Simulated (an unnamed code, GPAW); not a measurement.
# CdIBr (model structure): what the settings do to the optical spectrum

Settings are changed, step by step, from a base run on CdIBr (model structure). The cell was made here by substitution or stacking, whether or not such a phase is known. The cell is first relaxed with the unnamed code.

Program: GPAW 26.7.0. Level of theory: DFT, PBE, plane-wave PAW (GPAW data sets), scalar-relativistic, RPA, optical limit. Results are calculated unless marked as measured.

Most raw output is cut from this account.

### 1. The starting structure

The cell holds 3 atoms: 1 I, 1 Cd and 1 Br. Its edges and angles: a = 4.126 Å, b = 4.126 Å, c = 30.300 Å, α = 90.0°, β = 90.0°, γ = 60.0°. The Br of the upper face replaced by I in a single layer of CdBr2. Vacuum lies along c. The height across the vacuum is the one that the program set for its solve, not the one typed.

### 2. Relaxation

The structure was built or cut out here, so it is relaxed before any spectrum is computed.

This step: DFT, PBE, plane-wave PAW, default files, scalar-relativistic, relaxation (unnamed code).

Input file input.yaml:

```yaml
crystal:
  lattice:
    - [4.1258984386, 0.0, 0.0]
    - [2.0629492193, 3.5731328612, 0.0]
    - [0.0, 0.0, 19.11166667]
  atoms:
    - { symbol: I, position: [0.0, 0.0, 0.5850327] }
    - { symbol: Cd, position: [0.6666666667, 0.6666666667, 0.5] }
    - { symbol: Br, position: [0.3333333333, 0.3333333333, 0.4149673] }
  periodic: [true, true, false]
kpoints:
  mp_grid: { grid: [6, 6, 1] }
scf:
  occupations: { method: fermi_dirac, width: 0.05 }
hamiltonian:
  xc: pbe
output:
  forces: true
  stress: true
  write_density: true
  write_potential: true
  elf: true
  volumetric_format: npy
relax:
  f_tol: 0.02
  max_steps: 50
  cell: {}
```

On the command line:

```
dft run input.yaml --threads 1 --pin off --max-ram 4096MiB --backend cpu --events-out ev --progress --plain --runs-dir out
```

It took 52 s on 1 thread of Arm Neoverse V2, shared host; peak memory 0.56 GiB.

With the open boundary the program solves in a cell lengthened to 30.3 Å along the normal; volumes below are of that cell.

Step by step:

| step | energy less that of the first step (eV) | largest force component (eV/Å) | volume (Å³) |
| --- | --- | --- | --- |
| 1 | 0.0000 | 0.8808 | 446.70 |
| 2 | -0.0657 | 0.2899 | 455.03 |
| 3 | -0.0777 | 0.1180 | 460.16 |
| 4 | -0.0797 | 0.0278 | 461.12 |
| 5 | -0.0802 | 0.0064 | 463.28 |
| 6 | -0.0802 | 0.0003 | 464.52 |
| 7* | -0.0808 | 0.0004 | 464.52 |

Relaxation steps marked * repeat the geometry before them on a plane-wave basis chosen anew for their cell, so energy and pressure can jump there.

The run keeps the 6 symmetry operations that it works with, so distortions that break them were not tested.

```
cell as run  before  after  change
      a (Å)   4.126  4.207  +2.0 %
      b (Å)   4.126  4.207  +2.0 %
```

The atoms that moved most (Å, along periodic axes as changes of fractional coordinates times the final cell, across vacuum about the mean position):

```csv
atom,dx,dy,dz,length
Cd2,0.000,0.000,-0.084,0.084
I1,0.000,0.000,0.053,0.053
Br3,0.000,0.000,0.031,0.031
```

The relaxed structure:

```xyz
3
Lattice="4.2074 0.0000 0.0000 2.1037 3.6437 0.0000 0.0000 0.0000 30.3005" Properties=species:S:1:pos:R:3
I     0.0000    0.0000   11.2340
Cd    4.2074    2.4291    9.4721
Br    2.1037    1.2146    7.9614
```

The relaxation ends with a largest force component of 3.7e-4 eV/Å.

### 3. Ground state

First the ground state: is it a metal or has it a gap?

This step: DFT, PBE, plane-wave PAW (GPAW data sets), scalar-relativistic, ground state (GPAW 26.7.0).

The cell differs from the one that the last finished run ended in (c 30.300 → 19.112 Å).

Input file gs.py:

```python
from ase import Atoms
from ase.dft.bandgap import bandgap
from gpaw import GPAW, PW, FermiDirac

atoms = Atoms(['I', 'Cd', 'Br'],
              cell=[[4.207388674278, 0.000000000029, 0.000000000000],
                    [2.103694337114, 3.643705475534, 0.000000000000],
                    [0.000000000000, 0.000000000000, 19.111666670000]],
              scaled_positions=[[0.000000000000, 1.000000000000, 0.585616330500],
                                [0.666666666667, 0.666666666667, 0.493425703000],
                                [0.333333333333, 0.333333333333, 0.414383669500]],
              pbc=[True, True, False])
atoms.calc = GPAW(mode=PW(400), xc='PBE', kpts={'size': (6, 6, 1), 'gamma': True},
                  occupations=FermiDirac(0.05), maxiter=150, txt='gs.txt')
print('energy (eV)', atoms.get_potential_energy())
print('Fermi level (eV)', atoms.calc.get_fermi_level())
print('valence electrons', atoms.calc.get_number_of_electrons())
print('gap (eV)', bandgap(atoms.calc, output=None)[0])
print('direct gap (eV)', bandgap(atoms.calc, direct=True, output=None)[0])
atoms.calc.write('gs.gpw')
```

On the command line:

```
OMP_NUM_THREADS=1 python gs.py
```

Numbers from this step:

| Quantity | Value |
| --- | --- |
| energy | -6.111 eV |
| Fermi energy | -1.977 eV |
| gap on the k-mesh | 2.545 eV |
| direct gap on the mesh | 2.545 eV |
| electrons | 26 |

There is a gap, 2.54 eV on this mesh (points off the mesh can give less), so no carriers' term is needed.

### 4. Bands for the response

The response needs many more empty bands than the density does.

This step: DFT, PBE, plane-wave PAW (GPAW data sets), scalar-relativistic, bands at fixed density (GPAW 26.7.0).

Input file nscf.py:

```python
from ase.dft.bandgap import bandgap
from gpaw import GPAW, FermiDirac

calc = GPAW('gs.gpw').fixed_density(kpts={'size': (18, 18, 1), 'gamma': True}, nbands=63, convergence={'bands': 57},
                                    occupations=FermiDirac(0.001), txt='nscf.txt')
print('gap (eV)', bandgap(calc, output=None)[0])
print('direct gap (eV)', bandgap(calc, direct=True, output=None)[0])
print('top band over the Fermi level (eV)', min(calc.get_eigenvalues(kpt=k)[56] for k in range(len(calc.get_ibz_k_points()))) - calc.get_fermi_level())
calc.write('full.gpw', mode='all')
```

On the command line:

```
OMP_NUM_THREADS=1 python nscf.py
```

### 5. Dielectric function, RPA

Local fields let the induced charge screen the field inside the cell, which as a rule lowers ε, most along directions where the density is uneven.

This step: DFT, PBE, plane-wave PAW (GPAW data sets), scalar-relativistic, RPA, optical limit (GPAW 26.7.0).

Input file df.py:

```python
from gpaw.response.df import DielectricFunction

df = DielectricFunction('full.gpw', frequencies={'type': 'nonlinear', 'domega0': 0.03, 'omega2': 8},
                        ecut=50,
                        eta=0.2,
                        nbands=57,
                        truncation='2D',
                        txt='df.txt')
for direction in ['x', 'z']:
    df.get_polarizability(xc='RPA', direction=direction, filename=f'df_{direction}.csv')
```

On the command line:

```
OMP_NUM_THREADS=1 python df.py
```

This step gave:

* static polarisability along x: 1.828 Å
* strongest absorbance peak: 5.753 eV
* peak absorbance: 12.25 %

Values under the direct gap are tails of Lorentzian lines. The absorbance of the free sheet, E ∥ x by photon energy; read off at these points:

| photon energy (eV) | absorbance of the free sheet, E ∥ x (%) |
| --- | --- |
| 0.00 | 0 |
| 0.50 | 0.00404 |
| 1.00 | 0.0176 |
| 1.50 | 0.0470 |
| 2.00 | 0.115 |
| 2.50 | 0.405 |
| 3.00 | 1.08 |
| 3.50 | 2.31 |
| 4.00 | 3.38 |
| 4.50 | 6.51 |
| 5.00 | 7.66 |
| 5.50 | 10.5 |
| 5.77 | 12.2 |
| 6.00 | 9.81 |
| 6.50 | 7.16 |
| 7.00 | 7.92 |
| 7.50 | 8.14 |
| 8.00 | 8.68 |
| 8.15 | 8.73 |
| 8.50 | 7.27 |
| 9.00 | 7.56 |
| 9.22 | 8.25 |
| 9.50 | 7.73 |
| 10.00 | 6.45 |
| 10.50 | 5.66 |
| 11.00 | 5.71 |
| 11.50 | 5.36 |
| 12.00 | 4.51 |
| 12.50 | 4.93 |
| 13.00 | 4.36 |
| 13.50 | 4.33 |
| 14.00 | 4.42 |
| 14.50 | 4.47 |
| 15.00 | 4.48 |
| 15.50 | 3.72 |
| 16.00 | 3.30 |
| 16.50 | 3.11 |
| 17.00 | 2.97 |

### 6. Broadening, 0.3 eV

The broadening is typed; it stands in for lifetimes and for the finite mesh, and it sets peak heights.

Changes to df.py since step 5:

```diff
@@ -4,3 +4,3 @@
                         ecut=50,
-                        eta=0.2,
+                        eta=0.3,
                         nbands=57,
@@ -8,3 +8,3 @@
                         txt='df.txt')
-for direction in ['x', 'z']:
+for direction in ['x']:
     df.get_polarizability(xc='RPA', direction=direction, filename=f'df_{direction}.csv')
```

On the command line:

```
OMP_NUM_THREADS=1 python df.py
```

This step gave:

```
static polarisability along x : 1.825 Å
strongest absorbance peak     : 5.744 eV
peak absorbance               : 10.87 %
```

The runs together. Absorbance of the free sheet against photon energy; read off at these points:

```
photon energy (eV)  base run (%)  broadening, 0.3 eV (%)
              0.00             0                       0
              0.50       0.00404                 0.00603
              1.00        0.0176                  0.0263
              1.50        0.0470                  0.0697
              2.00         0.115                   0.168
              2.50         0.405                   0.482
              3.00          1.08                    1.16
              3.50          2.31                    2.31
              4.00          3.38                    3.47
              4.50          6.51                    6.09
              5.00          7.66                    7.54
              5.50          10.5                    9.82
              5.77          12.2                    10.8
              6.00          9.81                    9.58
              6.50          7.16                    7.52
              7.00          7.92                    7.90
              7.50          8.14                    8.08
              8.00          8.68                    8.39
              8.15          8.73                    8.37
              8.50          7.27                    7.46
              9.00          7.56                    7.51
              9.22          8.25                    7.85
              9.50          7.73                    7.54
             10.00          6.45                    6.48
             10.50          5.66                    5.80
             11.00          5.71                    5.71
             11.50          5.36                    5.33
             12.00          4.51                    4.69
             12.50          4.93                    4.86
             13.00          4.36                    4.47
             13.50          4.33                    4.37
             14.00          4.42                    4.42
             14.50          4.47                    4.46
             15.00          4.48                    4.39
             15.50          3.72                    3.78
             16.00          3.30                    3.39
             16.50          3.11                    3.19
             17.00          2.97                    3.07
```

The static polarisability hardly moves (1.828 to 1.825 Å) and the strongest peak hardly moves (5.753 to 5.744 eV).

### 7. Local-field cutoff, 130 eV

Local fields come from the short-wavelength part of the response; the cutoff sets how many plane waves describe it.

Input file df.py:

```python
from gpaw.response.df import DielectricFunction

df = DielectricFunction('full.gpw', frequencies={'type': 'nonlinear', 'domega0': 0.03, 'omega2': 8},
                        ecut=130,
                        eta=0.2,
                        nbands=57,
                        truncation='2D',
                        txt='df.txt')
for direction in ['z']:
    df.get_polarizability(xc='RPA', direction=direction, filename=f'df_{direction}.csv')
```

On the command line:

```
OMP_NUM_THREADS=1 python df.py
```

The run ended with an error.

### 8. One more variant

In this try the input is made faulty on purpose, to show what that does.

Input file df.py:

```python
from gpaw.response.df import DielectricFunction

df = DielectricFunction('full.gpw', frequencies={'type': 'nonlinear', 'domega0': 0.03, 'omega2': 8},
                        ecut=1,
                        eta=0.2,
                        nbands=57,
                        truncation='2D',
                        txt='df.txt')
for direction in ['x']:
    df.get_polarizability(xc='RPA', direction=direction, filename=f'df_{direction}.csv')
```

On the command line:

```
OMP_NUM_THREADS=1 python df.py
```

The run finished. A setting was moved off its sound value on purpose, so it serves as a test and not as the result.

The fault put into the input: a local-field cutoff so low that hardly any G vector is left.

The base run's input doesn't have this fault.

The static polarisability goes from 1.83 to 2.19 Å and the strongest peak goes from 5.75 to 5.64 eV.

The runs together. Absorbance of the free sheet against photon energy; read off at these points:

```csv
photon energy (eV),sound run (%),this run (%)
0.00,0,0
0.50,0.00404,0.00500
1.00,0.0176,0.0218
1.50,0.0470,0.0580
2.00,0.115,0.141
2.50,0.405,0.483
3.00,1.08,1.34
3.50,2.31,2.86
4.00,3.38,4.06
4.50,6.51,8.95
5.00,7.66,9.18
5.50,10.5,13.0
5.66,11.9,13.8
5.77,12.2,13.1
6.00,9.81,9.87
6.50,7.16,8.55
7.00,7.92,10.2
7.50,8.14,10.5
8.00,8.68,11.0
8.15,8.73,10.6
8.50,7.27,9.03
9.00,7.56,10.7
9.22,8.25,10.5
9.50,7.73,9.01
10.00,6.45,7.18
10.50,5.66,6.73
11.00,5.71,6.41
11.50,5.36,5.44
12.00,4.51,4.78
12.50,4.93,5.30
13.00,4.36,4.66
13.50,4.33,4.88
14.00,4.42,5.08
14.50,4.47,5.07
15.00,4.48,4.01
15.50,3.72,3.53
16.00,3.30,3.33
16.50,3.11,3.44
17.00,2.97,3.51
```

### 9. Scissors of 2 eV

A scissors shift moves all empty bands up rigidly, as a cheap stand-in for the quasiparticle correction.

Changes to df.py since step 8:

```diff
@@ -3,3 +3,3 @@
 df = DielectricFunction('full.gpw', frequencies={'type': 'nonlinear', 'domega0': 0.03, 'omega2': 8},
-                        ecut=1,
+                        ecut=50,
                         eta=0.2,
@@ -7,2 +7,3 @@
                         truncation='2D',
+                        eshift=2,
                         txt='df.txt')
```

On the command line:

```
OMP_NUM_THREADS=1 python df.py
```

Numbers from this step:

```
static polarisability along x : 1.396 Å
strongest absorbance peak     : 7.753 eV
peak absorbance               : 15.94 %
```

The runs together. The absorbance of the free sheet by photon energy; read off at these points:

```
photon energy (eV)  base run (%)  scissors of 2 eV (%)
              0.00             0                     0
              0.50       0.00404               0.00141
              1.00        0.0176               0.00582
              1.50        0.0470                0.0138
              2.00         0.115                0.0267
              2.50         0.405                0.0468
              3.00          1.08                0.0790
              3.50          2.31                 0.135
              4.00          3.38                 0.255
              4.50          6.51                 0.753
              5.00          7.66                  1.82
              5.50          10.5                  3.63
              5.77          12.2                  4.73
              6.00          9.81                  5.03
              6.50          7.16                  9.18
              7.00          7.92                  10.5
              7.50          8.14                  13.8
              7.73          8.26                  15.9
              8.00          8.68                  12.8
              8.15          8.73                  11.1
              8.50          7.27                  9.27
              9.00          7.56                  10.1
              9.22          8.25                  10.3
              9.50          7.73                  10.2
             10.00          6.45                  10.7
             10.50          5.66                  8.98
             11.00          5.71                  9.22
             11.50          5.36                  9.34
             12.00          4.51                  7.78
             12.50          4.93                  6.79
             13.00          4.36                  6.81
             13.50          4.33                  6.38
             14.00          4.42                  5.36
             14.50          4.47                  5.80
             15.00          4.48                  5.13
             15.50          3.72                  5.05
             16.00          3.30                  5.11
             16.50          3.11                  5.14
             17.00          2.97                  5.15
```

The static polarisability goes from 1.83 to 1.40 Å and the strongest peak goes from 5.75 to 7.75 eV.

### 10. Fewer bands

Transitions reach only as high as the empty bands summed, and the bands left out also lower the static response.

Changes to df.py since step 9:

```diff
@@ -5,5 +5,4 @@
                         eta=0.2,
-                        nbands=57,
+                        nbands=27,
                         truncation='2D',
-                        eshift=2,
                         txt='df.txt')
```

On the command line:

```
OMP_NUM_THREADS=1 python df.py
```

This step gave:

```
static polarisability along x : 1.790 Å
strongest absorbance peak     : 5.769 eV
peak absorbance               : 12.22 %
```

The runs together. The absorbance of the free sheet by photon energy; read off at these points:

```csv
photon energy (eV),base run (%),fewer bands (%)
0.00,0,0
0.50,0.00404,0.00402
1.00,0.0176,0.0175
1.50,0.0470,0.0467
2.00,0.115,0.114
2.50,0.405,0.401
3.00,1.08,1.06
3.50,2.31,2.27
4.00,3.38,3.35
4.50,6.51,6.38
5.00,7.66,7.58
5.50,10.5,10.3
5.77,12.2,12.2
6.00,9.81,10.0
6.50,7.16,-
7.00,7.92,-
7.50,8.14,-
8.00,8.68,-
8.15,8.73,-
8.50,7.27,-
9.00,7.56,-
9.22,8.25,-
9.50,7.73,-
10.00,6.45,-
10.50,5.66,-
11.00,5.71,-
11.50,5.36,-
12.00,4.51,-
12.50,4.93,-
13.00,4.36,-
13.50,4.33,-
14.00,4.42,-
14.50,4.47,-
15.00,4.48,-
15.50,3.72,-
16.00,3.30,-
16.50,3.11,-
17.00,2.97,-
```

The static polarisability goes from 1.83 to 1.79 Å.

### 11. Runs side by side

Missteps, static runs and runs along another axis are left out of this table.

The runs compared:

| no. | run | static polarisability along x (Å) |
| --- | --- | --- |
| 1 | dielectric function, RPA | 1.828 |
| 2 | broadening, 0.3 eV | 1.825 |
| 3 | scissors of 2 eV | 1.396 |
| 4 | fewer bands | 1.790 |

### 12. Summary of results

| Item | Value |
| --- | --- |
| static polarisability along x | 1.83 Å |
| strongest absorbance peak | 5.75 eV |
| peak absorbance | 12.3 % |

What this shows: The static polarisability, missteps apart, moves most in “scissors of 2 eV” (-24 %) and “fewer bands” (-2 %). It changes by under 1 % in “broadening, 0.3 eV”. In the base run the highest peak of the absorbance is 12.3 % of normally incident light, at 5.75 eV (E ∥ x, up to 17 eV). Across the runs of step 11 the static polarisability along x runs from 1.40 Å (scissors of 2 eV) to 1.83 Å (dielectric function, RPA). Excitons and phonon-assisted transitions are missing; PBE gaps are as a rule too small, which pulls the onset down and the polarisability up. Spin-orbit coupling is left out although heavy atoms are present. The sum runs over mesh points, so small or evenly spaced maxima can still be ripples of the mesh. The curves end at 17 eV, about where the summed bands run out. GPAW gives the polarisability directly, with the Coulomb interaction cut off across the sheet. In this version of GPAW the matrix elements of the optical limit are incomplete, which can lower ε − 1 by up to a tenth where first-row anions or d states rule, and shift it by more in d metals. Besides steps told in other documents, this task had 1 step that the program refused or didn't finish; those not told in a step above aren't shown.

[Machine, clock and banner lines and Python warnings are left out of the logs.]

[Logs are printed without paths, hosts, clocks, repeated set-up lines and the standing remarks that a program may print on its own settings, such as how far it seeks lower states.]

[Hosts, paths, dates, database ids (printed as entryN), source tags and the programs' standing remarks are cut or masked in the printed files.]
